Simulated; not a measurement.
# LaPt2 (Fd-3m): phonon-mediated transition temperature

Aim: the phonon-mediated transition temperature of LaPt2 (Fd-3m) at ambient pressure, over a range of μ*. The cell shown first is a relaxed one, from steps not shown here.

Program: an electronic-structure code. Level of theory: DFT PBEsol, scalar-relativistic, plane waves, PAW; PAW set soft_1. Results are calculated unless marked as measured.

**1. The cell after earlier relaxation steps**

Symmetry: Fd-3m, No. 227, cubic system. Conventional cell: a = 7.745 Å, b = 7.745 Å, c = 7.745 Å, α = 90.00°, β = 90.00°, γ = 90.00°. Nearest to La lie 12 Pt at 3.21 Å and 4 La at 3.35 Å. Nearest to Pt lie 6 Pt at 2.74 Å and 6 La at 3.21 Å. Farther neighbours are not listed.

**2. Coupling and resistivity: q 2×2×2, k 6×6×6, scattering 8×8×8**

The run that gives the couplings also evaluates McMillan's and Allen and Dynes's formulas and, where asked, the Eliashberg equations, over a range of μ*.

input.yaml

```yaml
crystal:
  lattice:
    - [0.0, 3.8726465488, 3.8726465488]
    - [3.8726465488, 0.0, 3.8726465488]
    - [3.8726465488, 3.8726465488, 0.0]
  atoms:
    - { symbol: La, position: [0.0, 0.0, 0.0] }
    - { symbol: La, position: [0.25, 0.25, 0.25] }
    - { symbol: Pt, position: [0.625, 0.625, 0.625] }
    - { symbol: Pt, position: [0.125, 0.625, 0.625] }
    - { symbol: Pt, position: [0.625, 0.625, 0.125] }
    - { symbol: Pt, position: [0.625, 0.125, 0.625] }
kpoints:
  mp_grid: { grid: [6, 6, 6] }
hamiltonian:
  xc: pbesol
  pseudopotentials: { kind: paw, paw: { folder: soft_1 }, xc_functional: pbe }
scf:
  occupations: { method: methfessel_paxton, width: 0.2 }
output:
  eigenvalues: true
phonons:
  method: dfpt
  qmesh: [2, 2, 2]
  temperatures: { t_max: 1000, t_step: 50 }
  qpath:
    path:
      - [[0.0, 0.0, 0.0], [0.5, 0.0, 0.5], [0.625, 0.25, 0.625]]
      - [[0.375, 0.375, 0.75], [0.0, 0.0, 0.0], [0.5, 0.5, 0.5], [0.5, 0.25, 0.75], [0.5, 0.0, 0.5]]
    npoints: 10
  electrical_resistivity:
    mesh: [8, 8, 8]
    temperatures: [20.0, 50.0, 80.0, 100.0, 150.0, 200.0, 273.0, 300.0, 400.0, 500.0, 600.0, 800.0]
  superconductivity: { mesh: [8, 8, 8] }
```

Run with:

```
> dft run input.yaml --threads 8 --pin off --max-ram 20480MiB --backend cpu --events-out ev --progress --plain --runs-dir out
```

Numbers of over 12 decimals in the logs are rounded to 6 here.

The program printed:

```text
Warning: phonons: the dynamical matrix that this run interpolates holds no multipole term above the dipole-dipole one, and a site of this crystal is no centre of inversion, so its interpolated transverse optical and acoustic branches and sound speeds can stay off near Gamma, and the density of states and the thermodynamics with them. What a run solves at a wave vector of phonons.qpoints, Gamma apart, where the deck admits one, is free of this, and under fd what a larger phonons.supercell samples
Engine: dft, aarch64-unknown-linux-gnu
Pseudopotentials: kind: paw
Pseudopotential: La, paw, valence charge 11, recommended cutoff 420 eV (normal), soft_1/La.paw
Pseudopotential: Pt, paw, valence charge 18, recommended cutoff 420 eV (normal), soft_1/Pt.paw
Functional definition: PBEsol
  exchange = pbesol_x
  correlation = pbesol_c
Crystal: 6 atoms, lattice volume = 116.159 Å³
Basis set: ecut = 420 eV, 2229 PW (Γ), exchange–correlation on 80×80×80 points (8 copies of the dense FFT grid, shifted against one another)
Bands: 57, of which v1, the nominal top of the filled ones, is band 47 counted from 1 (46 counted from 0)
Symmetry: 48 space group operations
k-points: 16 of 216
Non-local potential: La, projectors of the file, l = 0: 3, l = 1: 2, l = 2: 2, l = 3: 3
Non-local potential: Pt, projectors of the file, l = 0: 3, l = 1: 2, l = 2: 2, l = 3: 1
PAW form: soft (Blöchl's): semilocal exchange-correlation on the pseudo side does not see the compensation charge
PAW frozen core: La, regenerated for the run's functional, and the local potential with it (the file was generated under x = pbe(κ = 0.804, μ = 0.219515), c = pbe(β = 0.066725))
PAW frozen core: Pt, regenerated for the run's functional, and the local potential with it (the file was generated under x = pbe(κ = 0.804, μ = 0.219515), c = pbe(β = 0.066725))
PAW one-centre angular grid: La, 590 points (default); XC on 64 Gauss nodes
PAW one-centre angular grid: Pt, 590 points (default); XC on 64 Gauss nodes
Initial density: superposition of atomic densities (chi_scale 0.1, normalization cell, long waves kept (reshape's long-wave potential 0.00 eV rms))
Initial wavefunctions: pseudopotential atomic-orbital guess
Functional: x = pbesol(κ = 0.804, μ = 0.123457), c = pbesol(β = 0.046)
SCF iter   1: F=—  HF=-61913.324580 eV  |F-HF|=—  |Δ(HF+E_count)|=         —  Δρ=6.94e-1  dr2=1.23e3  ethr=3.10e-3  ⟨swp⟩=4.2  Hψ=7160  notcnv=0
automatic band count: the SCF goes on with 67 bands, as 57 were too few: they end inside the smearing window of the response
preconditioner: auto → Kerker (q_TF=auto, 2.634 Å⁻¹)  [metal: Δε(μ)=0.005 eV  Ē_g=6.590 eV  σ=0.200 eV  W_gap=0.02  n_scr=26 (ndim 8)  ℏωp=26.2 eV  f_vac=0.000  D(μ)=41.07/eV (n_scr^D=964)]
SCF iter   2: F=—  HF=-61879.824362 eV  |F-HF|=—  |Δ(HF+E_count)|=    3.35e1  S|Δr|=    0.00e0  Δρ=3.29e-1  dr2=2.57e2  ethr=3.10e-3  ⟨swp⟩=2.9  Hψ=2286  notcnv=0  defer=58
SCF iter   3: F=—  HF=-61872.705421 eV  |F-HF|=—  |Δ(HF+E_count)|=    7.12e0  S|Δr|=    0.00e0  Δρ=9.85e-2  dr2=1.77e1  ethr=3.10e-3  ⟨swp⟩=3.2  Hψ=2151  notcnv=0  defer=25
SCF iter   4: F=—  HF=-61871.591055 eV  |F-HF|=—  |Δ(HF+E_count)|=    1.11e0  S|Δr|=    0.00e0  Δρ=4.76e-2  dr2=3.88e0  ethr=3.10e-3  ⟨swp⟩=3.1  Hψ=2145  notcnv=0  defer=19
SCF iter   5: F=—  HF=-61871.252464 eV  |F-HF|=—  |Δ(HF+E_count)|=   3.39e-1  S|Δr|=    0.00e0  Δρ=2.86e-2  dr2=1.36e0  ethr=3.10e-3  ⟨swp⟩=2.2  Hψ=1341  notcnv=0  defer=19
SCF iter   6: F=—  HF=-61870.942085 eV  |F-HF|=—  |Δ(HF+E_count)|=   3.10e-1  S|Δr|=    0.00e0  Δρ=7.12e-3  dr2=9.01e-2  ethr=1.44e-3  ⟨swp⟩=3.5  Hψ=2408  notcnv=0  defer=39
SCF iter   7: F=—  HF=-61870.920562 eV  |F-HF|=—  |Δ(HF+E_count)|=   2.15e-2  S|Δr|=    0.00e0  Δρ=2.86e-3  dr2=1.53e-2  ethr=9.58e-5  ⟨swp⟩=2.4  Hψ=1670  notcnv=0  defer=100
SCF iter   8: F=—  HF=-61870.916426 eV  |F-HF|=—  |Δ(HF+E_count)|=   4.14e-3  S|Δr|=    0.00e0  Δρ=5.45e-4  dr2=6.86e-4  ethr=1.62e-5  ⟨swp⟩=2.2  Hψ=1688  notcnv=0  defer=107
SCF iter   9: F=—  HF=-61870.916278 eV  |F-HF|=—  |Δ(HF+E_count)|=   1.48e-4  S|Δr|=    0.00e0  Δρ=1.79e-4  dr2=7.21e-5  ethr=7.30e-7  ⟨swp⟩=1.8  Hψ=1420  notcnv=0  defer=110
SCF iter  10: F=—  HF=-61870.916258 eV  |F-HF|=—  |Δ(HF+E_count)|=   1.98e-5  S|Δr|=    0.00e0  Δρ=6.50e-5  dr2=8.74e-6  ethr=7.67e-8  ⟨swp⟩=2.3  Hψ=1562  notcnv=0  defer=110
[...]
SCF 1 converged in 14 iterations: F = -61870.916265 eV  dr2 = 4.23e-13
  greatest PAW one-centre occupation: 1.000 electrons in one spin orbital (limit 2), on the Pt atom at site 5 (counted from 0), in its partial waves of l = 0
Initial density: read from a saved state, or passed on in memory by an earlier SCF of this step, an earlier step, the calling program or the single point that the run made first
[...]
eigensolver tolerance schedule: the retry pair's looser diagonalisation over-reported the residual by 3938554.13 of it (diagonalisation noise at an unbounded share of the residual, at the tolerance the schedule requests for it); recorded, not acted on — ethr = c·dr2/N_el stays at c = 1.0e-1
preconditioner: auto → Kerker (q_TF=auto, 2.634 Å⁻¹)  [metal: Δε(μ)=0.047 eV  Ē_g=7.770 eV  σ=0.200 eV  W_gap=0.20  n_scr=26 (ndim 8)  ℏωp=26.2 eV  f_vac=0.000  D(μ)=2.32/eV (n_scr^D=14)]
[...]
SCF 2 converged in 3 iterations: F = -61870.916265 eV  dr2 = 2.64e-12
phonons: the bands overlap, so this run is a metal and interpolates without the dipole-dipole term. If the crystal is really an insulator or semiconductor, its LO-TO splitting is missing
NSCF: frozen V_eff on 16 k-points
NSCF: frozen V_eff on 68 k-points
DFPT response loops at q = (0, 0, 0) (fractional): preconditioner auto → Kerker (q_TF=auto, 2.634 Å⁻¹) (partly filled bands, converged f_vac=0.000); β = 1.00, the filter's whole step (`scf.mixing.beta` (0.50) is not read by the response loops under this deck's `scf.mixing.preconditioner`; to damp them name `kerker` or `kerker_dos`, under which they read `scf.mixing.beta`, and type it under 1.00, their step now; both keys bind the ground state too); Broyden in place of MSR1
NSCF: frozen V_eff on 224 k-points
DFPT response loops at q = (0, 0, -0.5) (fractional): mixed as the last ones told, above
NSCF: frozen V_eff on 224 k-points
DFPT response loops at q = (0, -0.5, -0.5) (fractional): mixed as the last ones told, above
Bands: 67, of which v1, the nominal top of the filled ones, is band 47 counted from 1 (46 counted from 0)
[...]
500.00      4.8312e1              no      4.8312e1      4.8312e1      4.8312e1        5.1742e1          4.6835e1
    600.00      5.9293e1              no      5.9293e1      5.9293e1      5.9293e1        6.4401e1          5.7531e1
    800.00      8.1448e1              no      8.1448e1      8.1448e1      8.1448e1        9.1359e1          7.9152e1
  mean free path at 20 K (of a tensor a third of its trace): 2476 nm by what each carries, 1907 by the Fermi surface alone
  Hall coefficient in a weak field at 20 K (a third of the trace): 1.746e-9 m³/C (how far it moves between the two finest meshes is not known); by each state's relaxation time: 1.762e-9 m³/C; by a constant relaxation time: 1.279e-9 m³/C
  mean free path at 50 K (of a tensor a third of its trace): 141 nm by what each carries, 124 by the Fermi surface alone
  Hall coefficient in a weak field at 50 K (a third of the trace): 1.375e-9 m³/C (how far it moves between the two finest meshes is not known); by each state's relaxation time: 1.377e-9 m³/C; by a constant relaxation time: 1.279e-9 m³/C
  mean free path at 80 K (of a tensor a third of its trace): 60.2 nm by what each carries, 55.4 by the Fermi surface alone
  Hall coefficient in a weak field at 80 K (a third of the trace): 1.306e-9 m³/C (how far it moves between the two finest meshes is not known); by each state's relaxation time: 1.309e-9 m³/C; by a constant relaxation time: 1.285e-9 m³/C
  mean free path at 100 K (of a tensor a third of its trace): 43.8 nm by what each carries, 40.7 by the Fermi surface alone
  Hall coefficient in a weak field at 100 K (a third of the trace): 1.296e-9 m³/C (how far it moves between the two finest meshes is not known); by each state's relaxation time: 1.298e-9 m³/C; by a constant relaxation time: 1.288e-9 m³/C
  mean free path at 150 K (of a tensor a third of its trace): 26.6 nm by what each carries, 24.7 by the Fermi surface alone
  Hall coefficient in a weak field at 150 K (a third of the trace): 1.297e-9 m³/C (how far it moves between the two finest meshes is not known); by each state's relaxation time: 1.299e-9 m³/C; by a constant relaxation time: 1.290e-9 m³/C
  mean free path at 200 K (of a tensor a third of its trace): 19.1 nm by what each carries, 17.7 by the Fermi surface alone
  Hall coefficient in a weak field at 200 K (a third of the trace): 1.308e-9 m³/C (how far it moves between the two finest meshes is not known); by each state's relaxation time: 1.310e-9 m³/C; by a constant relaxation time: 1.291e-9 m³/C
  mean free path at 273 K (of a tensor a third of its trace): 13.5 nm by what each carries, 12.5 by the Fermi surface alone
  Hall coefficient in a weak field at 273 K (a third of the trace): 1.323e-9 m³/C (how far it moves between the two finest meshes is not known); by each state's relaxation time: 1.325e-9 m³/C; by a constant relaxation time: 1.289e-9 m³/C
  mean free path at 300 K (of a tensor a third of its trace): 12.1 nm by what each carries, 11.2 by the Fermi surface alone
  Hall coefficient in a weak field at 300 K (a third of the trace): 1.327e-9 m³/C (how far it moves between the two finest meshes is not known); by each state's relaxation time: 1.330e-9 m³/C; by a constant relaxation time: 1.288e-9 m³/C
  mean free path at 400 K (of a tensor a third of its trace): 8.71 nm by what each carries, 8.08 by the Fermi surface alone
  Hall coefficient in a weak field at 400 K (a third of the trace): 1.333e-9 m³/C (how far it moves between the two finest meshes is not known); by each state's relaxation time: 1.337e-9 m³/C; by a constant relaxation time: 1.275e-9 m³/C
  mean free path at 500 K (of a tensor a third of its trace): 6.76 nm by what each carries, 6.29 by the Fermi surface alone
  Hall coefficient in a weak field at 500 K (a third of the trace): 1.312e-9 m³/C (how far it moves between the two finest meshes is not known); by each state's relaxation time: 1.318e-9 m³/C; by a constant relaxation time: 1.247e-9 m³/C
  mean free path at 600 K (of a tensor a third of its trace): 5.49 nm by what each carries, 5.12 by the Fermi surface alone
  Hall coefficient in a weak field at 600 K (a third of the trace): 1.282e-9 m³/C (how far it moves between the two finest meshes is not known); by each state's relaxation time: 1.290e-9 m³/C; by a constant relaxation time: 1.199e-9 m³/C
  mean free path at 800 K (of a tensor a third of its trace): 3.97 nm by what each carries, 3.73 by the Fermi surface alone
  Hall coefficient in a weak field at 800 K (a third of the trace): 1.152e-9 m³/C (how far it moves between the two finest meshes is not known); by each state's relaxation time: 1.165e-9 m³/C; by a constant relaxation time: 1.056e-9 m³/C
  the resistivity times a path that all electrons share, by the Fermi surface of the deck's mesh alone (a third of the trace): 3.038e-15 Ω·m²
  not converged in the mesh (λ; λ_tr; the resistivity at 20 K by 7.88 %; the resistivity at 50 K by 93.51 %; the resistivity at 80 K by 63.92 %; the resistivity at 100 K by 52.81 %; the resistivity at 150 K by 51.49 %; the resistivity at 200 K by 43.93 %; the resistivity at 273 K by 34.13 %; the resistivity at 300 K by 34.37 %; the resistivity at 400 K by 23.00 %; the resistivity at 500 K by 17.82 %; the resistivity  [...]
  vibrations of 8 cells: unjudged by the run; compare a larger repeat
  the changes of the potential over all sites missed a rigid shift's by 0.00 % (the site terms' by 0.03 %)
  at the force constants' own smearing the fine mesh and the k-points of their solves give squared frequencies that differ by 12.0 % of the larger at the most, at (0, 0, 0)
--- Superconductivity: potentials and phonons of a 2×2×2 supercell ---
           mesh         λ    ħω_log (meV)  μ* declared at (meV)
          8×8×8    0.1717          10.122               11.586
          4×4×4   14.2543          14.428               14.820
  λ by the species' shares of the modes' patterns: La 0.0705, Pt 0.1012
  with the Fermi level up to 25.8 meV (the hardest mode) off, states and modes as they are: density of states 0.6885 to 0.8664 /eV of one spin and cell, λ 0.1509 to 0.1894
  transition temperature on the deck's mesh (K), isotropic and anisotropic, restricted to the Fermi surface (FSR) and over the full bandwidth (FBW), and the last with the density of states resolved in a narrower window:
        μ*   McMillan   Allen–Dynes      iso. FSR      iso. FBW    aniso. FSR    aniso. FBW  narrow window
      0.08      0.000         0.000    none_found    none_found    none_found    none_found     none_found
      0.10      0.000         0.000    none_found    none_found    none_found    none_found     none_found
      0.12      0.000         0.000    none_found    none_found    none_found    none_found     none_found
      0.13      0.000         0.000    none_found    none_found    none_found    none_found     none_found
      0.14      0.000         0.000    none_found    none_found    none_found    none_found     none_found
      0.16          -             -    none_found    none_found    none_found    none_found     none_found
      0.20          -             -    none_found    none_found    none_found    none_found     none_found
  none_found: no transition down to 0.1 K
  isotope coefficients −∂ln Tc/∂ln M under μ* = 0.13, the force constants as they are, of the isotropic transitions restricted to the Fermi surface and over the full bandwidth: La - and -, Pt - and -
  not converged in the mesh (λ, the transition temperature): between neighbouring meshes, the two finest first, λ moves by 8201.69 % and the anisotropic transition temperature over the full bandwidth at μ* = 0.13 by (not known); converged means that the two finest part by at most 2.00 % and 5.00 %
  vibrations of 8 cells: unjudged by the run; compare a larger repeat
  the changes of the potential over all sites missed a rigid shift's by 0.00 % (the site terms' by 0.03 %)
  at the force constants' own smearing the fine mesh and the k-points of their solves give squared frequencies that differ by 12.0 % of the larger at the most, at (0, 0, 0)
[key lines of the parts left out:]
SCF converged after 14 iterations
Free energy (F): -61870.916265 eV
Fermi energy:    19.487902 eV
```

Run time: 6.7 min. Hardware: 8 threads of Arm Neoverse V1, shared host; peak memory 8.4 GiB; 50 min of CPU time.

This step gave:

```
volume per atom                                                                : 19.36 Å³/atom
metallic on mesh                                                               : yes
gap on the k-mesh                                                              : 0 eV
zero point energy                                                              : 0.1182 eV/cell
share of imaginary modes in the plain interpolation between solved wavevectors : 0
highest frequency, solved or plainly interpolated                              : 207.9 cm⁻¹
Debye temperature (second moment)                                              : 212 K
resistivity at 300 K                                                           : 27.15 μΩ cm
coupling constant λ                                                            : 0.1717
density of states at the Fermi level                                           : 0.7838 states/eV a spin and cell
log mean phonon energy ħω_log                                                  : 10.12 meV
transport coupling constant λ_tr                                               : 0.1765, 0.1765, 0.1765 (xx, yy, zz)
Drude plasma energy                                                            : 2.847, 2.847, 2.847 eV (xx, yy, zz)
resistivity times mean free path                                               : 30.38, 30.38, 30.38 × 10⁻¹⁶ Ω m² (xx, yy, zz)
second-moment phonon energy ħω₂                                                : 11.59 meV
```

An empty cell: under 1 mK by a formula, or no transition down to the floor of the Eliashberg search. Transition temperatures:

```csv
μ*,McMillan Tc (K),Allen–Dynes Tc (K)
0.08,-,-
0.1,-,-
0.12,-,-
0.13,-,-
0.14,-,-
0.16,-,-
0.2,-,-
```

(Continued in part 2 of 2.)

[Logs are printed without paths, hosts, clocks, repeated set-up lines and the standing remarks that a program may print on its own settings, such as how far it seeks lower states.]

[Hosts, paths, dates, database ids (printed as entryN), source tags and the programs' standing remarks are cut or masked in the printed files.]
